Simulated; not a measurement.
# Charge state −1 of O_i (6-fold void) in SiO2 (P3_221), part 2 of 2

One charge state (−1) of a self-interstitial in SiO2 (P3_221), run in a cell of 72 host atoms with 1 O put in.

Plane-wave PAW DFT, PBEsol; relaxation and single points of a defect supercell at fixed charge in a uniform background.

So far: The starting structure; Relaxation, PBEsol.

## 2. Relaxation, PBEsol (continued)

Level of this step: plane-wave PAW DFT, PBEsol; relaxation of all atoms of a defect supercell at fixed charge in a uniform background; PAW set soft_1.

Step by step:

| step | energy less that of the first step (eV) | largest force component (eV/Å) |
| --- | --- | --- |
| 1 | 0.0000 | 4.6262 |
| 2 | -2.9293 | 3.7584 |
| 3 | -5.0234 | 2.1144 |
| 4 | -5.6844 | 0.3832 |
| 5 | -5.7223 | 0.6976 |
| 6 | -5.7632 | 0.2414 |
| 7 | -5.8200 | 0.3136 |
| 8 | -5.8477 | 0.2192 |
| 9 | -5.9115 | 0.2439 |
| 10 | -5.9331 | 0.2243 |
| 11 | -5.9984 | 0.2109 |
| 12 | -6.0452 | 0.2465 |
| 13 | -6.0956 | 0.1726 |
| 14 | -6.1339 | 0.2405 |
| 15 | -6.1938 | 0.4632 |
| 16 | -6.2717 | 0.5385 |
| 17 | -6.3643 | 0.2325 |
| 18 | -6.3756 | 0.2094 |
| 19 | -6.3532 | 0.3890 |
| 20 | -6.3793 | 0.0722 |
| 21 | -6.3810 | 0.0314 |
| 22 | -6.3811 | 0.0192 |

Relaxation step 19 was tried and not accepted.

The atoms that moved most (Å, from the sites as typed, ahead of the random displacement, the mean shift of all atoms taken out):

| atom | dx | dy | dz | length |
| --- | --- | --- | --- | --- |
| O73 | 0.251 | -0.888 | -1.264 | 1.565 |
| O9 | -0.881 | 0.103 | -0.534 | 1.035 |
| O23 | -0.227 | -0.016 | 0.229 | 0.323 |
| O22 | 0.150 | -0.141 | 0.143 | 0.251 |
| O6 | -0.051 | 0.224 | -0.072 | 0.241 |
| Si37 | -0.132 | -0.144 | 0.067 | 0.207 |
| O8 | 0.080 | 0.172 | -0.033 | 0.193 |
| O42 | -0.127 | -0.127 | -0.015 | 0.180 |

The largest force component ends at 0.0192 eV/Å, within the tolerance of 0.02 eV/Å. The energy fell by 6.38 eV, counted from the randomly displaced start.

Neighbours of O73 at the end:

| atom | distance (Å) |
| --- | --- |
| Si3 | 1.707 |
| Si37 | 1.823 |
| O9 | 2.007 |
| O23 | 2.436 |
| O42 | 2.525 |
| O40 | 2.561 |
| O43 | 2.804 |
| O7 | 2.863 |

Among the atoms that came to bonding distance: Si3–O73 1.71 Å (from 2.18); Si37–O73 1.82 Å (from 2.65).

## 3. Single point

Defect states can disperse in a cell of this size, so the energy is taken again at a 2×2×2 shifted mesh, on the relaxed structure. This run also reports how far each state near the gap is spread, and the spin density at the nuclei.

The sampling is now a 2×2×2 shifted mesh.

Contents of qm1_M1.point/input.yaml:

```yaml
crystal:
  checkpoint: "../qm1_M1.relax.run"
  host: checkpoint
total_charge: -1
basis:
  ecutwfc: 420
  xc_grid: 2
hamiltonian:
  xc: pbesol
  pseudopotentials: { kind: paw, paw: { folder: soft_1 }, xc_functional: pbe }
kpoints:
  mp_grid: { grid: [2, 2, 2], shift: [0.5, 0.5, 0.5] }
magnetization:
  spin_polarized: true
  initial_magnetization: 1
  spin_locking: { lock_magnetization: hard }
scf:
  occupations: { method: fermi_dirac, width: 0.01 }
  max_iter: 100
output:
  forces: true
  eigenvalues: true
  charged_corrections:
    epsilon: [2.49, 2.49, 2.52]
    static_epsilon: [4.63, 4.63, 4.85]
    defect_position: [0.462931, 0.173328, 0.405135]
  eigenstates: { localisation: true }
  populations: true
  efg: {}
checkpoint:
  read: "../qm1_M1.relax.run"
  write: "../qm1_M1.point.run"
  compress: false
  write_wavefunctions: false
  write_every: 100000
```

Launch:

```bash
> dft run input.yaml --threads 4 --pin off --max-ram 7536MiB --backend cpu --events-out ev --progress --plain --runs-dir out
```

Numbers of over 12 decimals in the logs are rounded to 6 here.

Log:

```text
[...]
crystal.checkpoint: the structure is that of <dir>, a `relax` run, at its step 22: its result, under pbesol at a charge of -1 e; 73 atoms read, 0 with a starting moment; crystal.structure_sha256 for this input is
[...]
Crystal: 73 atoms, lattice volume = 923.038 Å³
Basis set: ecut = 420 eV, 18049 PW (Γ), exchange–correlation on 144×144×150 points (8 copies of the dense FFT grid, shifted against one another)
Bands: 269, of which v1, the nominal top of the filled ones, is band 196 counted from 1 (195 counted from 0)
Symmetry: 1 space group operations
[...]
k-points: 4 of 8 (time reversal used)
[...]
Stability of the state it starts from, as read at its close in the collinear treatment: not read negative (Ritz values of 1 − χ₀K, real part plus size of imaginary part, from 0.98 to 1.5, by its mixing steps under no symmetry); [...]
Starting moments: Σ|m| = 1 μB on 73 of 73 sites; this step starts from the density that it was given
[...]
iter 1 solved again at ethr=4.04e-7 eV; its pass at ethr=3.10e-3 eV (dr2=1.58e-3 eV) is discarded
[...]
SCF iter   5: F=-42470.601622 eV  HF=-42470.601622 eV  |F-HF|=1.28e-8  |Δ(HF+E_count)|=   1.41e-8  Δρ=1.02e-6 (↑9.95e-7 ↓1.02e-6)  dr2=3.74e-8  dr2_m=2.27e-10  M=1.000 μB ∫|m|=1.102 μB  ethr=2.56e-11  ⟨swp⟩=8.1  Hψ=7728  notcnv=0
SCF 1 converged in 5 iterations: F = -42470.601622 eV  dr2 = 3.74e-8
[...]
SCF converged after 5 iterations
Magnetization: 1.0000 μB (196.0000 up, 195.0000 down)
Absolute magnetization: 1.1026 μB (∫|ρ↑−ρ↓|, with the PAW one-centre terms)
[...]
Per-site moments (μB) at R_I (Å): [(0.000184419, 0.662867), (-0.000155619, 0.663927), (-0.00240814, 0.683172), [... 70 left out ...]
Free energy (F): -42470.601622 eV
[...]
Internal energy: -42470.601622 eV  (E = F + TS)
E sigma→0 (E₀):  -42470.601622 eV
Fermi energy:    4.067951 (↑ 5.902426, ↓ 3.925945) eV
[...]
--- Forces (eV/Å), atoms counted from 1 ---
  atom   1  Si    -0.00054617    -0.00026887    -0.00252074
  atom   2  Si     0.00332668     0.00504170    -0.00739601
  atom   3  Si    -0.01507030    -0.01332478    -0.00694999
  [... 3 atoms left out ...]
  atom   7  O     -0.00383456    -0.00332893     0.00573677
  [... 3 atoms left out ...]
  atom  11  Si    -0.00070278    -0.00307370     0.00654439
  [... 5 atoms left out ...]
  atom  17  O     -0.00310347    -0.00086193    -0.00232821
  [... 5 atoms left out ...]
  atom  23  O     -0.00324150     0.00238573    -0.00293763
  [... 13 atoms left out ...]
  atom  37  Si    -0.01483954    -0.00173982    -0.01705705
  [... 2 atoms left out ...]
  atom  40  O      0.00192912     0.00388301     0.00155468
  [... 2 atoms left out ...]
  atom  43  O      0.00102883    -0.00124530     0.00330559
  [... 7 atoms left out ...]
  atom  51  O      0.00636657    -0.00088793    -0.00484993
  [... 21 atoms left out ...]
  atom  73  O      0.01722051    -0.00139241     0.00017015
  max |Σ_I F_I| component: 6.54e-5 eV/Å
--- PAW observables at the nuclei: V_zz in 10²¹ V/m², potentials from the cell's mean, atoms counted from 1 ---
  [... 4 lines on atoms farther from the defect left out ...]
  atom   3  Si V_zz =    -1.126156   η = 0.9263   by run symmetry: allowed
            electrostatic potential = -1354.854963 V   contact ρ = 12817.100381 e/Å³   contact ρ_s (e/Å³): all electrons -0.269582, valence -0.270613
  [... 6 lines on atoms farther from the defect left out ...]
  atom   7  O  V_zz =    +9.449361   η = 0.3094   by run symmetry: allowed
[...]
atom  11  Si V_zz =    -1.268309   η = 0.8559   by run symmetry: allowed
[...]
atom  17  O  V_zz =    +9.336282   η = 0.2337   by run symmetry: allowed
[...]
atom  23  O  V_zz =    +8.725136   η = 0.4064   by run symmetry: allowed
[...]
atom  37  Si V_zz =    -1.627156   η = 0.9675   by run symmetry: allowed
[...]
atom  40  O  V_zz =    +9.844956   η = 0.3823   by run symmetry: allowed
[...]
atom  43  O  V_zz =    +9.632574   η = 0.0917   by run symmetry: allowed
[...]
atom  51  O  V_zz =    +9.426758   η = 0.1884   by run symmetry: allowed
[...]
atom  73  O  V_zz =   -10.393006   η = 0.9246   by run symmetry: allowed
[...]
F Makov-Payne    = n/a  (the rows are of the electrons' constant alone; dft place-levels tells what screens the charge)
[...]
--- Band table (eV; the first three rows and the last of 8) ---
[...]
[... further k-points left out ...]
--- Löwdin populations: 73 sites ---
  site symbol       q [e]    m [muB]
     0     Si      2.3021     0.0004
     1     Si      2.3257    -0.0012
     2     Si      2.3658    -0.0204
  [... 3 atoms left out ...]
     6      O      6.7471    -0.0012
  [... 3 atoms left out ...]
    10     Si      2.3084    -0.0002
  [... 5 atoms left out ...]
    16      O      6.7451     0.0000
  [... 5 atoms left out ...]
    22      O      6.7507     0.0076
  [... 13 atoms left out ...]
    36     Si      2.3650    -0.0198
  [... 2 atoms left out ...]
    39      O      6.7450    -0.0005
  [... 2 atoms left out ...]
    42      O      6.7372     0.0083
  [... 7 atoms left out ...]
    50      O      6.7452     0.0000
  [... 21 atoms left out ...]
    72      O      6.5531     0.5235
  spilling = 0.013745 (of n_electrons = 391.000000)
```

Wall time 2.7 min (4 threads of Arm Neoverse V1, shared host); peak memory 4.8 GiB.

Under PBEsol at a 2×2×2 shifted mesh the largest force component on this structure is 0.02 eV/Å.

States next to the filling edge at the first k-point, on the run's own zero (eigenstates.tsv). The participation number counts the atoms that a state is spread over, of 73; bands count from 0.

| spin | band | energy (eV) | occupation | participation | largest share on | share |
| --- | --- | --- | --- | --- | --- | --- |
| down | 189 | 2.302 | 1.00 | 22.8 | O8 | 0.12 |
| down | 190 | 2.384 | 1.00 | 10.6 | O23 | 0.22 |
| down | 191 | 2.432 | 1.00 | 17.8 | O42 | 0.14 |
| down | 192 | 2.658 | 1.00 | 7.4 | O8 | 0.31 |
| down | 193 | 2.810 | 1.00 | 8.3 | O23 | 0.23 |
| down | 194 | 3.039 | 1.00 | 3.6 | O73 | 0.42 |
| down | 195 | 4.817 | 0.00 | 2.5 | O73 | 0.46 |
| down | 196 | 8.906 | 0.00 | 66.1 | O69 | 0.02 |
| down | 197 | 9.529 | 0.00 | 49.9 | O13 | 0.03 |
| down | 198 | 9.666 | 0.00 | 47.5 | O49 | 0.04 |
| down | 199 | 9.769 | 0.00 | 65.4 | O61 | 0.02 |
| up | 190 | 2.366 | 1.00 | 16.1 | O23 | 0.18 |
| up | 191 | 2.379 | 1.00 | 24.5 | O42 | 0.09 |
| up | 192 | 2.601 | 1.00 | 7.4 | O8 | 0.31 |
| up | 193 | 2.657 | 1.00 | 6.5 | O9 | 0.26 |
| up | 194 | 2.793 | 1.00 | 8.3 | O73 | 0.21 |
| up | 195 | 3.320 | 1.00 | 2.9 | O73 | 0.42 |
| up | 196 | 8.900 | 0.00 | 66.3 | O68 | 0.02 |
| up | 197 | 9.524 | 0.00 | 50.0 | O13 | 0.03 |
| up | 198 | 9.659 | 0.00 | 48.1 | O49 | 0.04 |
| up | 199 | 9.765 | 0.00 | 65.6 | O61 | 0.02 |
| up | 200 | 10.197 | 0.00 | 51.5 | O45 | 0.03 |

Under PBEsol at the first k-point of a 2×2×2 shifted mesh, the highest filled state is spin up, spread over 3 of 73 atoms, and the lowest empty one, 1.50 eV above it, is spin down, spread over 2 of 73 atoms.

Löwdin populations of the atoms near the centre, and their excess over far atoms of the same element, which can also hold differences between inequivalent host sites (the log counts sites from 0):

| atom | distance from the centre (Å) | electrons | excess |
| --- | --- | --- | --- |
| O73 | 1.57 | 6.553 | -0.193 |
| Si3 | 2.11 | 2.366 | 0.062 |
| O40 | 2.21 | 6.745 | -0.001 |
| O17 | 2.23 | 6.745 | -0.001 |
| O23 | 2.32 | 6.751 | 0.005 |
| O7 | 2.35 | 6.747 | 0.001 |
| Si37 | 2.56 | 2.365 | 0.061 |
| O51 | 2.68 | 6.745 | -0.001 |

The largest moments in the atoms' spheres: O73 0.41, O9 0.38, O6 0.02, O43 0.01, O8 0.01, O23 0.01 μB.

Contact couplings A = (2/3) μ0 ge μB gN μN ρs / (2S h), for each element's most abundant magnetic isotope:

| atom | isotope | distance from the centre (Å) | contact spin density (e/Å³) | A (MHz) |
| --- | --- | --- | --- | --- |
| Si37 | 29Si | 2.56 | -0.283 | 37.3 |
| Si3 | 29Si | 2.11 | -0.270 | 35.5 |
| O6 | 17O | 4.83 | 0.118 | -10.6 |
| O9 | 17O | 2.92 | 0.0976 | -8.8 |
| O73 | 17O | 1.57 | 0.0781 | -7.0 |
| O43 | 17O | 2.76 | 0.0672 | -6.0 |
| O42 | 17O | 3.55 | -0.0337 | 3.0 |
| O40 | 17O | 2.21 | -0.0234 | 2.1 |
| O7 | 17O | 2.35 | -0.0217 | 1.9 |
| O22 | 17O | 3.76 | -0.0145 | 1.3 |

## 4. What came out

- charge: −1
- total moment: 1.00 μB, locked in the input
- energy gained in the first finished relaxation of this state as set up: 6.38 eV, from the start as set up
- largest displacement from the places given at the start: 1.57 Å
- neighbours of O73: Si 1.71, Si 1.82, O 2.01, O 2.44, O 2.52, O 2.56 Å
- highest filled state at the first k-point: spin up, spread over 3 of 73 atoms
- lowest empty state at the first k-point: 1.50 eV above it, spin down, spread over 2 of 73 atoms
- largest moment in an atom's sphere: 0.41 μB on O73; 1 other comes within a tenth of that
- largest contact hyperfine coupling: 37 MHz (29Si, Si37)

**Reading.** At charge −1 the cell relaxes by 6.38 eV from its start (a figure that depends in part on that start) in its first finished relaxation; after the last one (PBEsol) atoms stand up to 1.57 Å from the places given at the start; at the first k-point the highest filled state is spread over 3 of 73 atoms and the lowest empty one lies 1.50 eV above it. The energy fell by 6.381 eV from the randomly displaced start; against the sites as typed, O73 ends farthest off, by 1.57 Å, once the mean shift is taken out. O73 ends 1.57 Å from where it was put, so the defect's name tells the start alone. Keep in mind: PBEsol makes the gap too small and tends to spread out bound carriers.

[Logs are printed without paths, hosts, clocks, repeated set-up lines and the standing remarks that a program may print on its own settings, such as how far it seeks lower states.]

[Hosts, paths, dates, database ids (printed as entryN), source tags and the programs' standing remarks are cut or masked in the printed files.]

[A defect's name tells the site on which it was built; relaxed atoms can leave that site.]

[For some hosts the program warned that the k-mesh of the response run may be too coarse for force constants and the static dielectric constant; such warnings are not shown here.]
